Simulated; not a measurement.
# Ga_N in GaN (P6_3mc), charge −1

Wanted: the geometry of Ga_N at charge −1 in GaN (P6_3mc), and the states that it brings. We take a cell of 72 host atoms with 1 N taken out and 1 Ga put in.

Main program and level: unnamed code; plane-wave PAW DFT, r2SCAN and PBEsol; relaxation and single points of a defect supercell at fixed charge in a uniform background.

### 1. The structure

The cell holds 72 atoms: 37 Ga and 35 N. Its edges and angles: a = 9.550 Å, b = 9.550 Å, c = 10.368 Å, α = 90.0°, β = 90.0°, γ = 120.0°. It derives from GaN (space group P6_3mc). Nearest the centre at fractional (0.556, 0.444, 0.438): Ga35 at 0.00 Å, Ga26 at 1.95 Å, Ga58 at 1.95 Å, Ga34 at 1.95 Å, Ga33 at 1.95 Å, N28 at 3.18 Å, N32 at 3.18 Å, N60 at 3.18 Å. The cell carries charge −1.

Structure file:

```xyz
72
Lattice="9.5498 0.0000 0.0000 -4.7749 8.2704 0.0000 0.0000 0.0000 10.3677" Properties=species:S:1:pos:R:3 pbc="T T T"
Ga    1.5916    0.9189    2.5873
Ga    0.0000    1.8379    5.1792
N     1.5916    0.9189    4.5405
N     0.0000    1.8379    1.9486
Ga    1.5916    0.9189    7.7711
Ga    0.0000    1.8379   10.3630
N     1.5916    0.9189    9.7243
N     0.0000    1.8379    7.1324
Ga    0.0000    3.6757    2.5873
Ga   -1.5916    4.5947    5.1792
N     0.0000    3.6757    4.5405
N    -1.5916    4.5947    1.9486
Ga    0.0000    3.6757    7.7711
Ga   -1.5916    4.5947   10.3630
N     0.0000    3.6757    9.7243
N    -1.5916    4.5947    7.1324
Ga   -1.5916    6.4325    2.5873
Ga   -3.1833    7.3515    5.1792
N    -1.5916    6.4325    4.5405
N    -3.1833    7.3515    1.9486
Ga   -1.5916    6.4325    7.7711
Ga   -3.1833    7.3515   10.3630
N    -1.5916    6.4325    9.7243
N    -3.1833    7.3515    7.1324
Ga    4.7749    0.9189    2.5873
Ga    3.1833    1.8379    5.1792
N     4.7749    0.9189    4.5405
N     3.1833    1.8379    1.9486
Ga    4.7749    0.9189    7.7711
Ga    3.1833    1.8379   10.3630
N     4.7749    0.9189    9.7243
N     3.1833    1.8379    7.1324
Ga    3.1833    3.6757    2.5873
Ga    1.5916    4.5947    5.1792
Ga    3.1833    3.6757    4.5405
N     1.5916    4.5947    1.9486
Ga    3.1833    3.6757    7.7711
Ga    1.5916    4.5947   10.3630
N     3.1833    3.6757    9.7243
N     1.5916    4.5947    7.1324
Ga    1.5916    6.4325    2.5873
Ga    0.0000    7.3515    5.1792
N     1.5916    6.4325    4.5405
N     0.0000    7.3515    1.9486
Ga    1.5916    6.4325    7.7711
Ga    0.0000    7.3515   10.3630
N     1.5916    6.4325    9.7243
N     0.0000    7.3515    7.1324
Ga    7.9582    0.9189    2.5873
Ga    6.3665    1.8379    5.1792
N     7.9582    0.9189    4.5405
N     6.3665    1.8379    1.9486
Ga    7.9582    0.9189    7.7711
Ga    6.3665    1.8379   10.3630
N     7.9582    0.9189    9.7243
N     6.3665    1.8379    7.1324
Ga    6.3665    3.6757    2.5873
Ga    4.7749    4.5947    5.1792
N     6.3665    3.6757    4.5405
N     4.7749    4.5947    1.9486
Ga    6.3665    3.6757    7.7711
Ga    4.7749    4.5947   10.3630
N     6.3665    3.6757    9.7243
N     4.7749    4.5947    7.1324
Ga    4.7749    6.4325    2.5873
Ga    3.1833    7.3515    5.1792
N     4.7749    6.4325    4.5405
N     3.1833    7.3515    1.9486
Ga    4.7749    6.4325    7.7711
Ga    3.1833    7.3515   10.3630
N     4.7749    6.4325    9.7243
N     3.1833    7.3515    7.1324
```

Known beforehand: the electronic dielectric constant, (5.83, 5.83, 6.02), and the static one, (10.10, 10.10, 11.19), computed on the host (DFPT, PBEsol, on the r2SCAN cell), and a cell off the functional's own equilibrium shifts the ionic part.

The cell's shortest repeat is 9.5 Å.

The run is spin-polarised, with the moment locked to 1 μB.

### 2. Geometry, r2SCAN

Each atom starts 0.05 Å or so off its site in a random direction: a symmetric start keeps its symmetry, and would miss off-centre moves and Jahn–Teller distortions. Forces are taken at one point at (¼, ¼, ¼). The cell holds 1 electron more than the neutral one, with a uniform background that keeps it neutral on the whole. The electron count is odd, so at least one spin is unpaired; this run locks the moment at 1 μB.

The input, qm1_M1.relax/input.yaml:

```yaml
crystal:
  lattice:
    - [3.18327254, 0.0, 0.0]
    - [-1.59163627, 2.75679489, 0.0]
    - [0.0, 0.0, 5.18383161]
  atoms:
    - { symbol: Ga, position: [0.66666667, 0.33333333, 0.49910624] }
    - { symbol: Ga, position: [0.33333333, 0.66666667, 0.99910624] }
    - { symbol: "N", position: [0.66666667, 0.33333333, 0.87589376] }
    - { symbol: "N", position: [0.33333333, 0.66666667, 0.37589376] }
  supercell: [3, 3, 2]
  defects: [{ substitution: { at: 34, symbol: Ga } }]
total_charge: -1
basis:
  ecutwfc: 500
  xc_grid: 2
hamiltonian:
  xc: r2scan
  pseudopotentials: { kind: paw, paw: { folder: soft_1 } }
kpoints:
  mp_grid: { grid: [1, 1, 1], shift: [0.25, 0.25, 0.25] }
magnetization:
  spin_polarized: true
  initial_magnetization: 1
  spin_locking: { lock_magnetization: hard }
scf:
  occupations: { method: fixed }
  max_iter: 80
output:
  forces: true
  charged_corrections: { epsilon: [5.83, 5.83, 6.02], static_epsilon: [10.1, 10.1, 11.19] }
relax:
  f_tol: 0.02
  max_steps: 80
  random_displacement: { amplitude: 0.05, seed: 7075 }
checkpoint:
  write: "../qm1_M1.relax.run"
  compress: false
  write_wavefunctions: true
  write_every: 100000
```

On the command line:

```bash
dft run input.yaml --threads 4 --pin off --max-ram 15073MiB --backend cpu --events-out ev --progress --plain --runs-dir out
```

Numbers of over 12 decimals in the logs are rounded to 6 here.

Log:

```text
[... repeated set-up lines and file paths are left out, and long positions are rounded to six places ...]
Warning: This run holds its total moment fixed (magnetization.spin_locking.lock_magnetization: hard) and mixes its density by anderson or broyden (scf.mixing.algorithm, typed or taken by auto). [...]
Engine: dft, aarch64-unknown-linux-gnu
Pseudopotentials: kind: paw
Pseudopotential: Ga, paw, valence charge 13, recommended cutoff 500 eV (meta_gga), soft_1/Ga.paw
Pseudopotential: N, paw, valence charge 5, recommended cutoff 500 eV (meta_gga), soft_1/N.paw
Functional definition: r2SCAN
  parameter k0 = 0.174
  parameter k1 = 0.065
  parameter a1 = 4.9479
  exchange = r2scan_x(k0 = k0, k1 = k1, a1 = a1)
  correlation = r2scan_c
Crystal: 72 atoms, lattice volume = 818.845 Å³
Basis set: ecut = 500 eV, 20899 PW (Γ), exchange–correlation on 144×144×160 points (8 copies of the dense FFT grid, shifted against one another)
Bands: 401, of which v1, the nominal top of the filled ones, is band 329 counted from 1 (328 counted from 0)
Symmetry: 1 space group operations
k-points: 1
Non-local potential: Ga, projectors of the file, l = 0: 2, l = 1: 2, l = 2: 3, l = 3: 1
Non-local potential: N, projectors of the file, l = 0: 2, l = 1: 2, l = 2: 1
PAW form: soft (Blöchl's): semilocal exchange-correlation on the pseudo side does not see the compensation charge
PAW frozen core: Ga, regenerated for the run's functional (the file was generated under x = pbe(κ = 0.804, μ = 0.219515), c = pbe(β = 0.066725))
PAW frozen core: N, regenerated for the run's functional (the file was generated under x = pbe(κ = 0.804, μ = 0.219515), c = pbe(β = 0.066725))
PAW one-centre angular grid: Ga, 590 points (default); XC on 160 Gauss nodes
PAW one-centre angular grid: N, 302 points (default); XC on 160 Gauss nodes
Initial density: superposition of atomic densities (chi_scale 0.1, normalization cell, long waves kept (reshape's long-wave potential 0.48 eV rms))
Starting moments: Σ|m| = 1 μB on 72 of 72 sites
Initial wavefunctions: pseudopotential atomic-orbital guess
Functional: x = r2scan, c = r2scan; τ floored in thin density (d = 2e-4 eV/Å³)
SCF iter   1: F=—  HF=-153750.510689 eV  |F-HF|=—  |Δ(HF+E_count)|=         —  Δρ=5.38e-2 (↑5.35e-2 ↓5.38e-2)  dr2=9.98e1  dr2_τ=2.34e0  dr2_m=3.14e-2  M=1.000 μB ∫|m|=1.032 μB  β_m=1.20  ethr=3.10e-3  ⟨swp⟩=5.0  Hψ=2172  notcnv=0  defer=132
preconditioner: auto → Resta (q_TF=auto, 2.630 Å⁻¹)  ε∞=4.5  [insulator: Δε(μ)=0.082 eV  Ē_g=17.820 eV  n_scr=236 (ndim 8)  ℏωp=33.3 eV  f_vac=0.000  ε∞_Penn≈4.5]
spin=Collinear: Resta preconditioning applied to the charge; magnetization (m = ρ↑ − ρ↓) channel mixes plain (no charge-response kernel on spin).
SCF iter   2: F=—  HF=-153735.993497 eV  |F-HF|=—  |Δ(HF+E_count)|=    1.45e1  Δρ=3.52e-2 (↑3.52e-2 ↓3.50e-2)  dr2=3.79e1  dr2_τ=1.09e-1  dr2_m=4.45e-2  M=1.000 μB ∫|m|=1.260 μB  β_m=1.20  ethr=3.10e-3  ⟨swp⟩=2.0  Hψ=1108  notcnv=0  defer=132  κ⁻¹=1.0e0(r=1)
SCF iter   3: F=—  HF=-153732.538912 eV  |F-HF|=—  |Δ(HF+E_count)|=    3.45e0  Δρ=1.62e-2 (↑1.58e-2 ↓1.62e-2)  dr2=5.96e0  dr2_τ=3.38e-2  dr2_m=4.28e-2  M=1.000 μB ∫|m|=1.347 μB  β_m=1.20  ethr=3.10e-3  ⟨swp⟩=3.0  Hψ=1334  notcnv=0  defer=138  κ⁻¹=8.3e-2(r=2)
SCF iter   4: F=—  HF=-153732.404032 eV  |F-HF|=—  |Δ(HF+E_count)|=   1.35e-1  Δρ=9.04e-3 (↑9.04e-3 ↓8.91e-3)  dr2=1.65e0  dr2_τ=1.55e-2  dr2_m=3.61e-3  M=1.000 μB ∫|m|=1.223 μB  β_m=1.20  ethr=9.07e-4  ⟨swp⟩=2.0  Hψ=888  notcnv=0  defer=140  κ⁻¹=1.4e-2(r=3)
SCF iter   5: F=—  HF=-153732.308205 eV  |F-HF|=—  |Δ(HF+E_count)|=   9.58e-2  Δρ=2.47e-3 (↑2.43e-3 ↓2.47e-3)  dr2=1.73e-1  dr2_τ=1.21e-3  dr2_m=4.41e-3  M=1.000 μB ∫|m|=1.176 μB  β_m=1.20  ethr=2.51e-4  ⟨swp⟩=2.5  Hψ=1263  notcnv=0  defer=140  κ⁻¹=2.8e-3(r=4)
SCF iter   6: F=—  HF=-153732.337431 eV  |F-HF|=—  |Δ(HF+E_count)|=   2.92e-2  Δρ=1.70e-3 (↑1.67e-3 ↓1.70e-3)  dr2=8.74e-2  dr2_τ=4.11e-4  dr2_m=3.31e-4  M=1.000 μB ∫|m|=1.170 μB  β_m=1.20  ethr=2.63e-5  ⟨swp⟩=2.5  Hψ=994  notcnv=0  defer=141  κ⁻¹=4.0e-4(r=5)
SCF iter   7: F=—  HF=-153732.364196 eV  |F-HF|=—  |Δ(HF+E_count)|=   2.68e-2  Δρ=8.03e-4 (↑8.03e-4 ↓7.41e-4)  dr2=1.30e-2  dr2_τ=7.14e-5  dr2_m=3.39e-4  M=1.000 μB ∫|m|=1.183 μB  β_m=1.20  ethr=1.33e-5  ⟨swp⟩=3.0  Hψ=1263  notcnv=0  defer=141  κ⁻¹=1.4e-4(r=6)
SCF iter   8: F=—  HF=-153732.368439 eV  |F-HF|=—  |Δ(HF+E_count)|=   4.24e-3  Δρ=3.91e-4 (↑3.91e-4 ↓3.80e-4)  dr2=2.85e-3  dr2_τ=1.12e-5  dr2_m=2.77e-5  M=1.000 μB ∫|m|=1.173 μB  β_m=1.20  ethr=1.98e-6  ⟨swp⟩=2.0  Hψ=1261  notcnv=0  defer=141  κ⁻¹=3.1e-5(r=7)
SCF iter   9: F=—  HF=-153732.369305 eV  |F-HF|=—  |Δ(HF+E_count)|=   8.66e-4  Δρ=2.33e-4 (↑1.98e-4 ↓2.33e-4)  dr2=9.05e-4  dr2_τ=4.27e-6  dr2_m=3.58e-5  M=1.000 μB ∫|m|=1.170 μB  β_m=1.20  ethr=4.34e-7  ⟨swp⟩=2.0  Hψ=1324  notcnv=0  defer=136  κ⁻¹=9.3e-6(r=8)
SCF iter  10: F=—  HF=-153732.369606 eV  |F-HF|=—  |Δ(HF+E_count)|=   3.00e-4  Δρ=2.05e-4 (↑1.29e-4 ↓2.05e-4)  dr2=9.13e-4  dr2_τ=2.58e-6  dr2_m=3.19e-5  M=1.000 μB ∫|m|=1.171 μB  β_m=1.20  ethr=1.38e-7  ⟨swp⟩=2.0  Hψ=1258  notcnv=0  defer=140  κ⁻¹=2.7e-6(r=8)
SCF iter  11: F=—  HF=-153732.369639 eV  |F-HF|=—  |Δ(HF+E_count)|=   3.31e-5  Δρ=2.01e-4 (↑1.28e-4 ↓2.01e-4)  dr2=8.98e-4  dr2_τ=2.26e-6  dr2_m=2.69e-5  M=1.000 μB ∫|m|=1.171 μB  β_m=1.20  ethr=1.38e-7  ⟨swp⟩=2.0  Hψ=887  notcnv=0  defer=140  κ⁻¹=4.7e-7(r=8)
SCF iter  12: F=—  HF=-153732.369629 eV  |F-HF|=—  |Δ(HF+E_count)|=   1.03e-5  Δρ=1.25e-4 (↑1.21e-4 ↓1.25e-4)  dr2=4.02e-4  dr2_τ=9.92e-7  dr2_m=1.54e-6  M=1.000 μB ∫|m|=1.170 μB  β_m=1.20  ethr=1.37e-7  ⟨swp⟩=2.5  Hψ=1399  notcnv=0  defer=141  κ⁻¹=6.6e-7(r=8)
SCF iter  13: F=—  HF=-153732.369573 eV  |F-HF|=—  |Δ(HF+E_count)|=   5.55e-5  Δρ=8.95e-5 (↑4.15e-5 ↓8.95e-5)  dr2=9.99e-5  dr2_τ=9.05e-7  dr2_m=1.69e-5  M=1.000 μB ∫|m|=1.170 μB  β_m=1.20  ethr=6.11e-8  ⟨swp⟩=2.5  Hψ=1406  notcnv=0  defer=141  κ⁻¹=6.4e-6(r=8)
SCF iter  14: F=—  HF=-153732.369675 eV  |F-HF|=—  |Δ(HF+E_count)|=   1.02e-4  Δρ=3.54e-5 (↑2.18e-5 ↓3.54e-5)  dr2=1.81e-5  dr2_τ=1.30e-7  dr2_m=1.80e-6  M=1.000 μB ∫|m|=1.171 μB  β_m=1.20  ethr=1.52e-8  ⟨swp⟩=3.0  Hψ=1545  notcnv=0  defer=141  κ⁻¹=9.9e-6(r=8)
SCF iter  15: F=—  HF=-153732.369686 eV  |F-HF|=—  |Δ(HF+E_count)|=   1.10e-5  Δρ=2.08e-5 (↑1.82e-5 ↓2.08e-5)  dr2=6.94e-6  dr2_τ=3.91e-8  dr2_m=2.11e-7  M=1.000 μB ∫|m|=1.171 μB  β_m=1.20  ethr=1.52e-9  ⟨swp⟩=4.0  Hψ=2701  notcnv=0  κ⁻¹=5.2e-5(r=8)
[...]
SCF iter   5: F=—  HF=-153738.184919 eV  |F-HF|=—  |Δ(HF+E_count)|=   1.04e-4  Δρ=4.85e-5 (↑4.85e-5 ↓4.63e-5)  dr2=6.63e-5  dr2_τ=2.33e-7  dr2_m=2.77e-7  M=1.000 μB ∫|m|=1.172 μB  β_m=1.20  ethr=3.02e-8  ⟨swp⟩=2.0  Hψ=983  notcnv=0  defer=132  κ⁻¹=1.2e-3(r=4)
SCF iter   6: F=—  HF=-153738.185447 eV  |F-HF|=—  |Δ(HF+E_count)|=   5.28e-4  Δρ=2.80e-5 (↑2.55e-5 ↓2.80e-5)  dr2=2.09e-5  dr2_τ=7.92e-8  dr2_m=1.94e-7  M=1.000 μB ∫|m|=1.172 μB  β_m=1.20  ethr=1.01e-8  ⟨swp⟩=2.0  Hψ=961  notcnv=0  defer=132  κ⁻¹=5.3e-4(r=5)
SCF iter   7: F=—  HF=-153738.185448 eV  |F-HF|=—  |Δ(HF+E_count)|=   9.67e-7  Δρ=7.55e-6 (↑6.31e-6 ↓7.55e-6)  dr2=1.01e-6  dr2_τ=8.43e-9  dr2_m=7.92e-8  M=1.000 μB ∫|m|=1.172 μB  β_m=1.20  ethr=3.18e-9  ⟨swp⟩=2.0  Hψ=1317  notcnv=0  defer=132  κ⁻¹=9.4e-5(r=6)
SCF iter   8: F=—  HF=-153738.185448 eV  |F-HF|=—  |Δ(HF+E_count)|=   8.71e-7  Δρ=4.59e-6 (↑4.16e-6 ↓4.59e-6)  dr2=4.22e-7  dr2_τ=2.82e-9  dr2_m=8.82e-9  M=1.000 μB ∫|m|=1.172 μB  β_m=1.20  ethr=1.53e-10  ⟨swp⟩=2.0  Hψ=1292  notcnv=0  defer=132  κ⁻¹=1.3e-5(r=7)
SCF iter   9: F=—  HF=-153738.185450 eV  |F-HF|=—  |Δ(HF+E_count)|=   1.02e-6  Δρ=2.48e-6 (↑2.48e-6 ↓2.40e-6)  dr2=1.29e-7  dr2_τ=7.69e-10  dr2_m=4.94e-10  M=1.000 μB ∫|m|=1.172 μB  β_m=1.20  ethr=6.42e-11  ⟨swp⟩=2.0  Hψ=1320  notcnv=0  defer=132  κ⁻¹=1.6e-6(r=8)
SCF iter  10: F=-153738.185450 eV  HF=-153738.185450 eV  |F-HF|=3.03e-8  |Δ(HF+E_count)|=   3.22e-7  Δρ=1.03e-6 (↑1.03e-6 ↓1.03e-6)  dr2=2.22e-8  dr2_τ=1.48e-10  dr2_m=4.23e-10  M=1.000 μB ∫|m|=1.172 μB  ethr=1.52e-11  ⟨swp⟩=4.0  Hψ=2129  notcnv=0
SCF 9 converged in 10 iterations: F = -153738.185450 eV  dr2 = 2.22e-8
relax step   9: F+E_penalty+E_count = -153738.18544986 eV  Δ(F+E_penalty+E_count) = -2.867e-4 eV  max|allowed force component| = 7.271e-3 eV/Å  Δτ_max = 0.0066 Å  (10 SCF iters, accepted)
NSCF: frozen V_eff on 1 k-points
the band table was solved once a step of the walk had ended and its energy, with any forces and stress, was formed, with the checks that follow a solve (2936 applications of the Hamiltonian). They found nothing against the state; [...]
iter 1 solved again at ethr=3.39e-12 eV; its pass at ethr=3.10e-3 eV (dr2=2.23e-8 eV) is discarded
SCF iter   1: F=—  HF=-153738.185450 eV  |F-HF|=—  |Δ(HF+E_count)|=         —  Δρ=1.03e-6 (↑1.03e-6 ↓1.03e-6)  dr2=2.22e-8  dr2_τ=1.48e-10  dr2_m=4.23e-10  M=1.000 μB ∫|m|=1.172 μB  β_m=1.20  ethr=3.39e-12  ⟨swp⟩=2.0  Hψ=2687  notcnv=0
SCF iter   2: F=-153738.185450 eV  HF=-153738.185450 eV  |F-HF|=1.68e-8  |Δ(HF+E_count)|=   1.69e-8  Δρ=8.03e-7 (↑7.77e-7 ↓8.03e-7)  dr2=1.37e-8  dr2_τ=7.91e-11  dr2_m=4.19e-11  M=1.000 μB ∫|m|=1.172 μB  ethr=3.38e-12  ⟨swp⟩=3.0  Hψ=1684  notcnv=0
SCF 10 converged in 2 iterations: F = -153738.185450 eV  dr2 = 1.37e-8
NSCF: frozen V_eff on 1 k-points
the band table was solved once a step of the walk had ended and its energy, with any forces and stress, was formed, with the checks that follow a solve (2229 applications of the Hamiltonian). They found nothing against the state; [...]
SCF converged after 2 iterations
Stability not checked: this state was not tested for a lower state beside it, because the mixer in use, unlike msr1, does not test its closes by its own steps (another_mixer; see scf.mixing.algorithm and scf.lower_state_search)
Magnetization: 1.0000 μB (329.0000 up, 328.0000 down)
Absolute magnetization: 1.1833 μB (∫|ρ↑−ρ↓|, with the PAW one-centre terms)
Spin contamination: 0.0060 ħ² per cell (⟨S²⟩ above its minimum at these occupations)
Per-site moments (μB) at R_I (Å): [(9.012811866552508e-5, 0.800646), (-0.000394082, 0.797770), (-0.00145473, 0.776886), [... 69 left out ...]
Free energy (F): -153738.185450 eV
Harris-Foulkes:  -153738.185450 eV  (|F-HF|=1.68e-8)
Internal energy: -153738.185450 eV  (E = F + TS)
E sigma→0 (E₀):  -153738.185450 eV
Fermi energy:    11.266611 (↑ 11.206559, ↓ 11.266611) eV
--- Per-component energies (eV) ---
  E_band       = -462.165270
  E_kinetic    = 8681.098310
  E_local      = -51823.897482  (includes V_loc(G=0)·N_el)
  E_nonlocal   = -2042.232970
  E_hartree    = 33071.619795
  E_xc         = -4194.008030
  E_vxc        = -5050.360047  (∫ρ·V_xc dr)
  E_paw        = -78950.562333  (= ΣΔE_a)
  E_vpaw       = -16645.245220  (= ΣTr[D̂ρ^β])
  E_aug_tail   = 0.000975  (compensation charges beyond the density's cutoff)
  E_vtau       = 275.232507  (kinetic-family band-sum trace: ∫τ·v_τ [+ j·A + Jᵃ·Aᵃ] dr)
  E_ewald      = -58455.005530
  E_core_change = -25.198186  (= ΣΔE_core)
  E_smearing   = -0.000000  (= −TS)
  E_closure    = 0.000000  (closes the sum)
  E_deformation_potential = -18.328297  (in the stress; not in F)
  Σ components = -153738.185450   (vs F -153738.185450, Δ=0.00e0)
--- Forces (eV/Å), atoms counted from 1 ---
  atom   1  Ga     0.00032391     0.00066315    -0.00018238
  atom   2  Ga    -0.00040460     0.00365577    -0.00128669
  [... 23 atoms left out ...]
  atom  26  Ga    -0.00331647     0.00040663    -0.00340936
  [... 1 atom left out ...]
  atom  28  N     -0.00129829     0.00302798     0.00184570
  [... 3 atoms left out ...]
  atom  32  N      0.00056478     0.00190085     0.00121580
  atom  33  Ga     0.00442611    -0.00220337    -0.00466296
  atom  34  Ga     0.00727087    -0.00432899     0.00151105
  atom  35  Ga    -0.00351509     0.00250732     0.00573300
  atom  36  N     -0.00184016     0.00067975     0.00130053
  [... 21 atoms left out ...]
  atom  58  Ga    -0.00253455     0.00215384    -0.00470121
  [... 1 atom left out ...]
  atom  60  N     -0.00351180    -0.00078727     0.00187424
  [... 3 atoms left out ...]
  atom  64  N     -0.00151059    -0.00162864     0.00251280
  [... 8 atoms left out ...]
  max |Σ_I F_I| component: 5.45e-3 eV/Å
--- Charged-cell corrections in eV (Makov–Payne, q = -1.000 e, ε = [10.100, 10.100, 11.190]) ---
  F (periodic)     = -153738.185450  (uncorrected; the corrections below are reported, never added to it)
  E_corr1          = +0.209877  (monopole, q²α_M/2ε̄L, of the cell on which ε is isotropic)
  F Makov-Payne    = -153737.975573  (F + E_corr1; no measured alignment; for a localised charge, not one spread in a band: unchecked)
  no potential alignment in this run, which stands beside a crystal: run the host's input off dft write-host-input, and read the two finished runs by dft place-levels (neither reads a slab, a wire or a sheet, whose cell leaves a vacuum)
--- Band table (eV) ---
  k-point 0 ↑: bands = ["-7.0778", "-6.8845", "-6.8313", "-6.7622", [... 393 left out ...] "18.9629", "19.0453", "19.1218", "19.2332"]
  k-point 0 ↓: bands = ["-7.0695", "-6.8727", "-6.8254", "-6.7497", [... 393 left out ...] "19.0019", "19.0596", "19.1486", "19.2689"]
--- Relaxed structure (9 steps of the walk, 7 accepted, 0 SCFs on fresh bases) ---
  F+E_penalty+E_count = -153738.18544986 eV   max|allowed force component| = 7.271e-3 eV/Å
  atoms:
    - { symbol: Ga, position: [0.225104, 0.111519, 0.249675] }
    - { symbol: Ga, position: [0.111007, 0.221913, 0.498632] }
    [... 23 atoms left out ...]
    - { symbol: Ga, position: [0.425083, 0.198888, 0.510361] }
    [... 1 atom left out ...]
    - { symbol: N, position: [0.439183, 0.211087, 0.173269] }
    [... 3 atoms left out ...]
    - { symbol: N, position: [0.439258, 0.212094, 0.698803] }
    - { symbol: Ga, position: [0.557619, 0.441976, 0.219400] }
    - { symbol: Ga, position: [0.431569, 0.567632, 0.514949] }
    - { symbol: Ga, position: [0.555346, 0.443704, 0.430005] }
    - { symbol: N, position: [0.441281, 0.558178, 0.175504] }
    [... 21 atoms left out ...]
    - { symbol: Ga, position: [0.800348, 0.574071, 0.510115] }
    [... 1 atom left out ...]
    - { symbol: N, position: [0.788364, 0.560165, 0.173145] }
    [... 3 atoms left out ...]
    - { symbol: N, position: [0.787025, 0.559959, 0.698633] }
    [... 8 atoms left out ...]
```

Wall time 10 min (4 threads of Arm Neoverse V2, shared host); peak memory 5 GiB.

Step by step:

```
step  energy less that of the first step (eV)  largest force component (eV/Å)
   1                                   0.0000                          7.6822
   2                                  -4.7348                          1.3224
   3                                  -5.5217                          1.1909
   4                                  -5.7610                          0.5977
   5                                  -5.5260                          1.4279
   6                                  -5.8141                          0.0693
   7                                  -5.8155                          0.0278
   8                                  -5.7998                          0.3014
   9                                  -5.8158                          0.0073
```

Relaxation steps 5, 8 were tried and not accepted.

The atoms that moved most (Å, from the sites as typed, ahead of the random displacement, the mean shift of all atoms taken out):

```
atom      dx      dy      dz  length
Ga33   0.033  -0.017  -0.314   0.316
Ga34  -0.179   0.103   0.159   0.261
Ga26  -0.072  -0.190   0.111   0.231
Ga58   0.128   0.156   0.109   0.230
 N60   0.080   0.041  -0.154   0.179
 N28   0.004  -0.089  -0.153   0.177
 N40  -0.054   0.030   0.127   0.141
 N36  -0.042   0.025  -0.130   0.139
```

The largest force component ends at 0.0073 eV/Å, within the tolerance of 0.02 eV/Å. The energy fell by 5.82 eV, counted from the randomly displaced start.

Neighbours of Ga35 at the end:

```
atom  distance (Å)
Ga33         2.184
Ga26         2.191
Ga58         2.191
Ga34         2.230
 N27         3.212
 N59         3.214
Ga37         3.226
 N11         3.235
 N43         3.236
 N36         3.246
  N3         3.282
 N67         3.284
 N28         3.284
 N60         3.287
```

(Part 1 of 2 ends here.)

[Logs are printed without paths, hosts, clocks, repeated set-up lines and the standing remarks that a program may print on its own settings, such as how far it seeks lower states.]

[Hosts, paths, dates, database ids (printed as entryN), source tags and the programs' standing remarks are cut or masked in the printed files.]

[A defect's name tells the site on which it was built; relaxed atoms can leave that site.]

[For some hosts the program warned that the k-mesh of the response run may be too coarse for force constants and the static dielectric constant; such warnings are not shown here.]
